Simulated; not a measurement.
Some values are withheld and marked by numbers in brackets.

```
BaO (Fm-3m): from the cell to its phonons
1.0
     0.00000    2.78672    2.78672
     2.78672    0.00000    2.78672
     2.78672    2.78672    0.00000
Ba O
1 1
Direct
  0.00000 0.00000 0.00000
  0.50000 0.50000 0.50000
# method: DFT PBE, scalar-relativistic, plane waves, PAW
# program: unnamed code
# settings of one run: cutoff 420 eV, 8×8×8 k-mesh, fixed occupations
# cost: 3 runs, 7 s in all on 4 threads of Arm Neoverse V2, shared host (the runs of this entry)
# notes: The database entry behind the starting cell differs from later determinations by our own check (0.1 to 0.3 % short, probably kX units). Spin-orbit coupling is left out, which can matter for the heavy elements here. These are harmonic frequencies at zero temperature: anharmonic shifts, linewidths and thermal expansion are left out.
# space group after relaxation (within 0.01 Å): Fm-3m
# volume per atom: 21.6 Å³
# gap on the k-mesh: 2.10 eV
# highest optical mode at the zone centre (no LO-TO term): 71.0 cm⁻¹
# top of the zone-centre spectrum with the field: [1]
# lowest optical zone-centre mode: 71.0 cm⁻¹
# mean high-frequency dielectric constant: 4.18
# mean static dielectric constant: 122
# largest Born charge (third of the trace): 2.73 e
# imaginary modes at Γ (the only wavevector solved): none
```

Q: Give the missing entries.

[1] top of the zone-centre spectrum with the field (BaO (Fm-3m)): 383 cm⁻¹. With the macroscopic field of the longitudinal modes the top of the zone-centre spectrum lies at 383 cm⁻¹, against 71 cm⁻¹ without it.

[Logs are printed without paths, hosts, clocks, repeated set-up lines and the standing remarks that a program may print on its own settings, such as how far it seeks lower states.]

[Hosts, paths, dates, database ids (printed as entryN), source tags and the programs' standing remarks are cut or masked in the printed files.]
